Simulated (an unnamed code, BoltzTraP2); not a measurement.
**Strain and the band edges of TlCl**

Aim: how do the band edges of TlCl move and split under small strains? The cell was relaxed beforehand at this level; its volume lies 10.9 % under that of the starting entry.

Main program and level: unnamed code; DFT LDA, scalar-relativistic, plane waves, PAW.

## Step 1: The structure

It takes space group Fm-3m (No. 225, cubic). Conventional cell: a = 6.197 Å, b = 6.197 Å, c = 6.197 Å, α = 90.00°, β = 90.00°, γ = 90.00°. Nearest to Tl lie 6 Cl at 3.10 Å. Cl has 6 Tl at 3.10 Å nearest. Farther neighbours and most contacts between anions are not listed.

## Step 2: Tight relaxation

The runs that follow take small differences, which need a base closer to rest than an ordinary relaxation gives.

input.yaml

```yaml
crystal:
  lattice:
    - [0.0, 3.0984315778, 3.0984315778]
    - [3.0984315778, 0.0, 3.0984315778]
    - [3.0984315778, 3.0984315778, 0.0]
  atoms:
    - { symbol: Tl, position: [0.0, 0.0, 0.0] }
    - { symbol: Cl, position: [0.5, 0.5, 0.5] }
kpoints:
  mp_grid: { grid: [8, 8, 8] }
hamiltonian:
  xc: lda
scf:
  occupations: { method: fixed }
output:
  forces: true
  stress: true
  eigenvalues: true
relax:
  adjacent_minimum: "off"
  f_tol: 0.001
  max_steps: 60
  cell: { stress_tol: 0.01 }
```

Started as:

```
$ dft run input.yaml --threads 2 --pin off --max-ram 5120MiB --backend cpu --events-out ev --progress --plain --runs-dir out
```

Numbers of over 12 decimals in the logs are rounded to 6 here.

The program printed:

```text
Engine: dft, aarch64-unknown-linux-gnu
Pseudopotentials: kind: paw
Pseudopotential: Tl, paw, valence charge 13, recommended cutoff 420 eV (normal), Tl.paw
Pseudopotential: Cl, paw, valence charge 7, recommended cutoff 420 eV (normal), Cl.paw
Functional definition: SPW92
  exchange = slater_x
  correlation = pw_c
Crystal: 2 atoms, lattice volume = 59.492 Å³
Basis set: ecut = 420 eV, 1211 PW (Γ)
[...]
--- Relaxed structure (1 steps of the walk, 1 accepted, 1 SCFs on fresh bases) ---
  F+E_penalty+E_count = -12192.40450321 eV   max|allowed force component| = 2.925e-30 eV/Å   (the final SCF, on the basis selected at the relaxed cell)
  cell:  # Å, volume = 59.4916 Å³
    - [0.0, 3.0984315778, 3.0984315778]
    - [3.0984315778, 0.0, 3.0984315778]
    - [3.0984315778, 3.0984315778, 0.0]
  atoms:
    - { symbol: Tl, position: [0.0, 0.0, 0.0] }
    - { symbol: Cl, position: [0.5, 0.5, 0.5] }
[key lines of the parts left out:]
SCF converged after 5 iterations
Free energy (F): -12192.404503 eV
Fermi energy:    4.920944 eV
P = ⅓ Tr σ = -0.0023 GPa (-0.023 kbar)
```

Elapsed: 1.6 s, on 2 threads of Arm Neoverse V1, shared host; peak memory 0.31 GiB.

Little changed from the start: no atom moved by 0.005 Å and no cell edge by 0.1 %.

Numbers from this step:

* free energy: -12192.4045 eV
* pressure: -0.002286 GPa
* energy per atom: -6096.2023 eV
* volume per atom: 29.75 Å³
* VBM k: 0, 0, -0.5
* CBM k: 0, 0, -0.5
* gap on the ground-state mesh: 1.725 eV
* direct gap on the ground-state mesh: 1.725 eV

## Step 3: Effective masses

Central differences along 13 directions give the curvature at each extremum. Two step lengths are used, which the caption names.

input.yaml, the sections that differ from step 2:

```yaml
scf:
  occupations: { method: gaussian, width: 0.01 }
  n_extra_bands: 8
output:
  eigenvalues: true
  eigenstates:
    kpoints:
      - [0.0, 0.0, -0.5]
      - [0.0, 0.003945046, -0.496054954]
      - [0.003945046, 0.0, -0.496054954]
      - [0.003945046, 0.003945046, -0.5]
      - [0.002789569, 0.002789569, -0.494420863]
      - [-0.002789569, 0.002789569, -0.5]
      - [0.002789569, 0.005579137, -0.497210431]
      - [-0.002789569, 0.0, -0.497210431]
      [... 98 more points cut here ...]
checkpoint:
  read: start.run
  write: ck
  compress: false
  write_wavefunctions: false
  write_every: 100000
# crystal, kpoints, hamiltonian: as in step 2
# relax: removed
```

The program printed:

```text
[...]
Crystal: 2 atoms, lattice volume = 59.492 Å³
Basis set: ecut = 420 eV, 1211 PW (Γ)
Bands: 18, of which v1, the nominal top of the filled ones, is band 10 counted from 1 (9 counted from 0)
Symmetry: 48 space group operations
[...]
k-points: 29 of 512
[...]
--- Band table (eV; the first three rows and the last of 29) ---
  k-point 0: bands = [... 6 lower, 0.4608, 2.4622, 2.4622, 2.4622, 11.9017, 11.9017, 11.9017, 13.3331, ... 4 higher]
  k-point 1: bands = [... 6 lower, 0.1372, 2.4970, 2.4970, 2.8673, 10.5068, 11.2364, 11.2364, 13.2145, ... 4 higher]
  k-point 2: bands = [... 6 lower, -0.4081, 2.5850, 2.5850, 3.6576, 8.7069, 10.2292, 10.2292, 13.1639, ... 4 higher]
  k-point 28: bands = [... 6 lower, 0.1174, 1.3963, 1.3963, 3.7256, 8.9452, 9.6891, 9.6891, 14.4535, ... 4 higher]
[key lines of the parts left out:]
SCF converged after 3 iterations
Free energy (F): -12192.404503 eV
Fermi energy:    5.783608 eV
```

Elapsed: 2.4 s, on 2 threads; peak memory 0.3 GiB.

Numbers from this step:

```yaml
gap: 1.725 eV
least_direct_gap_at_the_extrema: 1.725 eV
```

Principal masses from central differences at 0.008 and 0.03 1/Å; none where several bands meet, where no mass tensor could be fitted or where the gap at the point is too small for a parabola. Band extrema:

```csv
band,point,k1,k2,k3,valleys in the zone,degeneracy,E - E_VBM (eV),direct gap there (eV),m1 (m_e),m2 (m_e),m3 (m_e),DOS mass of one valley (m_e),conductivity mass (m_e),non-parabolicity (1/eV)
conduction,L,0,0,-0.5,4,1,1.725,1.725,0.227,0.334,0.334,0.294,0.289,-
valence,L,0,0,-0.5,4,1,0,1.725,0.301,0.372,0.372,0.346,0.345,-
```

The refined gap is 1.725 eV, within a few meV of the value on the ground-state mesh. Spin–orbit coupling is left out, and with these heavy atoms it can move the edges and change the masses.

## Step 4: Strained cell: uniform, +0.5 %

Uniform scaling of the cell gives the volume potentials and the stiffness against it.

The cell differs from the one that the last finished run ended in (a 4.382 → 4.404 Å, b 4.382 → 4.404 Å, c 4.382 → 4.404 Å).

input.yaml

```yaml
crystal:
  lattice:
    - [0.0, 3.1139237357, 3.1139237357]
    - [3.1139237357, 0.0, 3.1139237357]
    - [3.1139237357, 3.1139237357, 0.0]
  atoms:
    - { symbol: Tl, position: [0.0, 0.0, 0.0] }
    - { symbol: Cl, position: [0.5, 0.5, 0.5] }
kpoints:
  mp_grid: { grid: [6, 6, 6] }
hamiltonian:
  xc: lda
scf:
  occupations: { method: gaussian, width: 0.01 }
  n_extra_bands: 6
output:
  forces: true
  stress: true
  eigenvalues: true
  eigenstates:
    kpoints:
      - [0.0, 0.5, 0.0]
      - [0.5, 0.0, 0.0]
      - [0.0, 0.0, 0.5]
      - [0.5, 0.5, 0.5]
      - [0.0, 0.5, 0.0]
      - [0.5, 0.0, 0.0]
      - [0.0, 0.0, 0.5]
      - [0.5, 0.5, 0.5]
  write_potential: true
  volumetric_format: npy
```

The program printed:

```text
[...]
Crystal: 2 atoms, lattice volume = 60.388 Å³
Basis set: ecut = 420 eV, 1243 PW (Γ)
Bands: 16, of which v1, the nominal top of the filled ones, is band 10 counted from 1 (9 counted from 0)
Symmetry: 48 space group operations
[...]
k-points: 16 of 216
[...]
k-point 0: bands = [... 6 lower, 0.2881, 2.3375, 2.3375, 2.3375, 11.6582, 11.6582, 11.6582, 13.1599, ... 2 higher]
  k-point 1: bands = [... 6 lower, -0.1889, 2.3944, 2.3944, 2.9582, 9.6733, 10.6804, 10.6804, 12.9588, ... 2 higher]
  k-point 2: bands = [... 6 lower, -0.8196, 2.5168, 2.5168, 4.0155, 7.5378, 9.5146, 9.5146, 13.2066, ... 2 higher]
  k-point 15: bands = [... 6 lower, 0.1102, 1.0614, 1.5343, 3.1340, 9.2858, 9.4831, 9.6476, 12.8845, ... 2 higher]
[key lines of the parts left out:]
SCF converged after 6 iterations
Free energy (F): -12192.402984 eV
Fermi energy:    5.598788 eV
P = ⅓ Tr σ = -0.4173 GPa (-4.173 kbar)
```

Elapsed: 0.93 s, on 2 threads; peak memory 0.28 GiB.

From the run's Fermi level; bands 1 to 10 are filled. Levels at the listed points:

```csv
k1,k2,k3,band 8 (eV),band 9 (eV),band 10 (eV),band 11 (eV),band 12 (eV),band 13 (eV)
0,0.5,0,-3.016,-3.016,-0.8945,0.8945,3.467,3.467
0.5,0,0,-3.016,-3.016,-0.8945,0.8945,3.467,3.467
0,0,0.5,-3.016,-3.016,-0.8945,0.8945,3.467,3.467
0.5,0.5,0.5,-3.016,-3.016,-0.8945,0.8945,3.467,3.467
0,0.5,0,-3.016,-3.016,-0.8945,0.8945,3.467,3.467
0.5,0,0,-3.016,-3.016,-0.8945,0.8945,3.467,3.467
0,0,0.5,-3.016,-3.016,-0.8945,0.8945,3.467,3.467
0.5,0.5,0.5,-3.016,-3.016,-0.8945,0.8945,3.467,3.467
```

The pressure is -0.42 GPa.

The run ends at a pressure of -0.42 GPa.

## Step 5: Strained cell: uniform, -0.5 %

The opposite sign, so that central differences cancel the even orders.

The cell differs from the one that the last finished run ended in (a 4.404 → 4.360 Å, b 4.404 → 4.360 Å, c 4.404 → 4.360 Å).

Changes to input.yaml since step 4:

```diff
@@ -2,5 +2,5 @@
   lattice:
-    - [0.0, 3.1139237357, 3.1139237357]
-    - [3.1139237357, 0.0, 3.1139237357]
-    - [3.1139237357, 3.1139237357, 0.0]
+    - [0.0, 3.0829394199, 3.0829394199]
+    - [3.0829394199, 0.0, 3.0829394199]
+    - [3.0829394199, 3.0829394199, 0.0]
   atoms:
```

The program printed:

```text
[...]
Crystal: 2 atoms, lattice volume = 58.604 Å³
Basis set: ecut = 420 eV, 1139 PW (Γ)
Bands: 16, of which v1, the nominal top of the filled ones, is band 10 counted from 1 (9 counted from 0)
Symmetry: 48 space group operations
[...]
k-points: 16 of 216
[...]
k-point 0: bands = [... 6 lower, 0.6379, 2.5907, 2.5907, 2.5907, 12.1503, 12.1503, 12.1503, 13.5099, ... 2 higher]
  k-point 1: bands = [... 6 lower, 0.1000, 2.6539, 2.6539, 3.2749, 10.0879, 11.1041, 11.1041, 13.3439, ... 2 higher]
  k-point 2: bands = [... 6 lower, -0.5862, 2.7898, 2.7898, 4.4009, 7.8967, 9.8853, 9.8853, 13.6134, ... 2 higher]
  k-point 15: bands = [... 6 lower, 0.3856, 1.2526, 1.7482, 3.4705, 9.6909, 9.9033, 10.0329, 13.3051, ... 2 higher]
[key lines of the parts left out:]
SCF converged after 6 iterations
Free energy (F): -12192.402868 eV
Fermi energy:    5.973297 eV
P = ⅓ Tr σ = 0.4654 GPa (4.654 kbar)
```

Elapsed: 0.83 s, on 2 threads; peak memory 0.28 GiB; 1.5 s of CPU time.

From the run's Fermi level; bands 1 to 10 are filled. Levels at the listed points:

```csv
k1,k2,k3,band 8 (eV),band 9 (eV),band 10 (eV),band 11 (eV),band 12 (eV),band 13 (eV)
0,0.5,0,-3.11,-3.11,-0.8294,0.8294,3.444,3.444
0.5,0,0,-3.11,-3.11,-0.8294,0.8294,3.444,3.444
0,0,0.5,-3.11,-3.11,-0.8294,0.8294,3.444,3.444
0.5,0.5,0.5,-3.11,-3.11,-0.8294,0.8294,3.444,3.444
0,0.5,0,-3.11,-3.11,-0.8294,0.8294,3.444,3.444
0.5,0,0,-3.11,-3.11,-0.8294,0.8294,3.444,3.444
0,0,0.5,-3.11,-3.11,-0.8294,0.8294,3.444,3.444
0.5,0.5,0.5,-3.11,-3.11,-0.8294,0.8294,3.444,3.444
```

The pressure is 0.47 GPa.

The run ends at a pressure of 0.47 GPa.

## Step 6: Strained cell: along z, +0.5 %

A stretch along z lowers the symmetry: it can split degenerate edges and shift valleys on the z axis against those on x and y.

The cell differs from the one that the last finished run ended in (a 4.360 → 4.393 Å, b 4.360 → 4.393 Å, c 4.360 → 4.382 Å).

Changes to input.yaml since step 5:

```diff
@@ -2,5 +2,5 @@
   lattice:
-    - [0.0, 3.0829394199, 3.0829394199]
-    - [3.0829394199, 0.0, 3.0829394199]
-    - [3.0829394199, 3.0829394199, 0.0]
+    - [0.0, 3.0984315778, 3.1139237357]
+    - [3.0984315778, 0.0, 3.1139237357]
+    - [3.0984315778, 3.0984315778, 0.0]
   atoms:
```

The program printed:

```text
[...]
Crystal: 2 atoms, lattice volume = 59.789 Å³
Basis set: ecut = 420 eV, 1219 PW (Γ)
Bands: 16, of which v1, the nominal top of the filled ones, is band 10 counted from 1 (9 counted from 0)
Symmetry: 16 space group operations
[...]
k-points: 30 of 216
[...]
k-point 0: bands = [... 6 lower, 0.4032, 2.4141, 2.4141, 2.4335, 11.7695, 11.8459, 11.8459, 13.2604, ... 2 higher]
  k-point 1: bands = [... 6 lower, -0.0937, 2.4754, 2.4837, 3.0619, 9.8094, 10.7988, 10.8427, 13.0856, ... 2 higher]
  k-point 2: bands = [... 6 lower, -0.7427, 2.6055, 2.6071, 4.1422, 7.6558, 9.6196, 9.6545, 13.3405, ... 2 higher]
  k-point 29: bands = [... 6 lower, 0.8950, 0.9181, 1.8502, 1.8502, 9.6692, 10.6552, 11.1022, 11.1022, ... 2 higher]
[key lines of the parts left out:]
SCF converged after 6 iterations
Free energy (F): -12192.403864 eV
Fermi energy:    5.722027 eV
P = ⅓ Tr σ = -0.1362 GPa (-1.362 kbar)
```

The job ended after 1.2 s (2 threads; peak memory 0.3 GiB; 2.2 s of CPU time).

From the run's Fermi level; bands 1 to 10 are filled. Levels at the listed points:

```csv
k1,k2,k3,band 8 (eV),band 9 (eV),band 10 (eV),band 11 (eV),band 12 (eV),band 13 (eV)
0,0.5,0,-3.051,-3.043,-0.8731,0.8731,3.445,3.475
0.5,0,0,-3.051,-3.043,-0.8731,0.8731,3.445,3.475
0,0,0.5,-3.051,-3.043,-0.8731,0.8731,3.445,3.475
0.5,0.5,0.5,-3.051,-3.043,-0.8731,0.8731,3.445,3.475
0,0.5,0,-3.051,-3.043,-0.8731,0.8731,3.445,3.475
0.5,0,0,-3.051,-3.043,-0.8731,0.8731,3.445,3.475
0,0,0.5,-3.051,-3.043,-0.8731,0.8731,3.445,3.475
0.5,0.5,0.5,-3.051,-3.043,-0.8731,0.8731,3.445,3.475
```

At this level the gap is 1.75 eV on the k-mesh of the self-consistent run, which can miss the band edges.

## Step 7: Strained cell: along z, -0.5 %

The opposite sign, so that central differences cancel the even orders.

The cell differs from the one that the last finished run ended in (a 4.393 → 4.371 Å, b 4.393 → 4.371 Å, γ 59.8 → 60.2°).

Changes to input.yaml since step 6:

```diff
@@ -2,4 +2,4 @@
   lattice:
-    - [0.0, 3.0984315778, 3.1139237357]
-    - [3.0984315778, 0.0, 3.1139237357]
+    - [0.0, 3.0984315778, 3.0829394199]
+    - [3.0984315778, 0.0, 3.0829394199]
     - [3.0984315778, 3.0984315778, 0.0]
```

The program printed:

```text
[...]
Crystal: 2 atoms, lattice volume = 59.194 Å³
Basis set: ecut = 420 eV, 1163 PW (Γ)
Bands: 16, of which v1, the nominal top of the filled ones, is band 10 counted from 1 (9 counted from 0)
Symmetry: 16 space group operations
[...]
k-points: 30 of 216
[...]
k-point 0: bands = [... 6 lower, 0.5197, 2.4916, 2.5116, 2.5116, 11.9583, 11.9583, 12.0368, 13.3846, ... 2 higher]
  k-point 1: bands = [... 6 lower, 0.0026, 2.5618, 2.5703, 3.1675, 9.9476, 10.9387, 10.9852, 13.2139, ... 2 higher]
  k-point 2: bands = [... 6 lower, -0.6649, 2.6964, 2.6982, 4.2707, 7.7754, 9.7426, 9.7787, 13.4761, ... 2 higher]
  k-point 29: bands = [... 6 lower, 0.9412, 1.0324, 1.9205, 1.9205, 9.8821, 10.7285, 11.2174, 11.2174, ... 2 higher]
[key lines of the parts left out:]
SCF converged after 6 iterations
Free energy (F): -12192.403817 eV
Fermi energy:    5.846865 eV
P = ⅓ Tr σ = 0.1579 GPa (1.579 kbar)
```

Run time: 1.2 s. Hardware: 2 threads; peak memory 0.3 GiB; 2.2 s of CPU time.

From the run's Fermi level; bands 1 to 10 are filled. Levels at the listed points:

```csv
k1,k2,k3,band 8 (eV),band 9 (eV),band 10 (eV),band 11 (eV),band 12 (eV),band 13 (eV)
0,0.5,0,-3.082,-3.075,-0.8514,0.8514,3.436,3.467
0.5,0,0,-3.082,-3.075,-0.8514,0.8514,3.436,3.467
0,0,0.5,-3.082,-3.075,-0.8514,0.8514,3.436,3.467
0.5,0.5,0.5,-3.082,-3.075,-0.8514,0.8514,3.436,3.467
0,0.5,0,-3.082,-3.075,-0.8514,0.8514,3.436,3.467
0.5,0,0,-3.082,-3.075,-0.8514,0.8514,3.436,3.467
0,0,0.5,-3.082,-3.075,-0.8514,0.8514,3.436,3.467
0.5,0.5,0.5,-3.082,-3.075,-0.8514,0.8514,3.436,3.467
```

The run ends at a pressure of 0.16 GPa.

## Step 8: Strained cell: shear along [111], +0.5 %

A shear along [111] gives the trigonal potential and C44.

The cell differs from the one that the last finished run ended in (a 4.371 → 4.404 Å, b 4.371 → 4.404 Å, c 4.382 → 4.404 Å, α 59.9 → 59.3°, β 59.9 → 59.3°, γ 60.2 → 59.3°).

Changes to input.yaml since step 7:

```diff
@@ -2,5 +2,5 @@
   lattice:
-    - [0.0, 3.0984315778, 3.0829394199]
-    - [3.0984315778, 0.0, 3.0829394199]
-    - [3.0984315778, 3.0984315778, 0.0]
+    - [0.0309843158, 3.1139237357, 3.1139237357]
+    - [3.1139237357, 0.0309843158, 3.1139237357]
+    - [3.1139237357, 3.1139237357, 0.0309843158]
   atoms:
```

The program printed:

```text
[...]
Crystal: 2 atoms, lattice volume = 59.487 Å³
Basis set: ecut = 420 eV, 1183 PW (Γ)
Bands: 16, of which v1, the nominal top of the filled ones, is band 10 counted from 1 (9 counted from 0)
Symmetry: 12 space group operations
[...]
k-points: 32 of 216
[...]
k-point 0: bands = [... 6 lower, 0.4605, 2.4274, 2.4820, 2.4820, 11.8737, 11.9175, 11.9175, 13.2195, ... 2 higher]
  k-point 1: bands = [... 6 lower, -0.0392, 2.4970, 2.5384, 3.1200, 9.8868, 10.8538, 10.9017, 13.1405, ... 2 higher]
  k-point 2: bands = [... 6 lower, -0.6904, 2.6339, 2.6598, 4.2024, 7.7078, 9.6491, 9.7056, 13.3956, ... 2 higher]
  k-point 31: bands = [... 6 lower, -1.0049, 2.7394, 2.7394, 4.9427, 6.6867, 9.3213, 9.3213, 14.1110, ... 2 higher]
[key lines of the parts left out:]
SCF converged after 6 iterations
Free energy (F): -12192.403996 eV
Fermi energy:    5.787529 eV
P = ⅓ Tr σ = 0.0041 GPa (0.041 kbar)
```

The job ended after 1.2 s (2 threads; peak memory 0.3 GiB).

(Part 1 of 2 ends here.)

[Launcher and loader lines and one remark on files are left out of these logs.]

[Logs are printed without paths, hosts, clocks, repeated set-up lines and the standing remarks that a program may print on its own settings, such as how far it seeks lower states.]

[Hosts, paths, dates, database ids (printed as entryN), source tags and the programs' standing remarks are cut or masked in the printed files.]
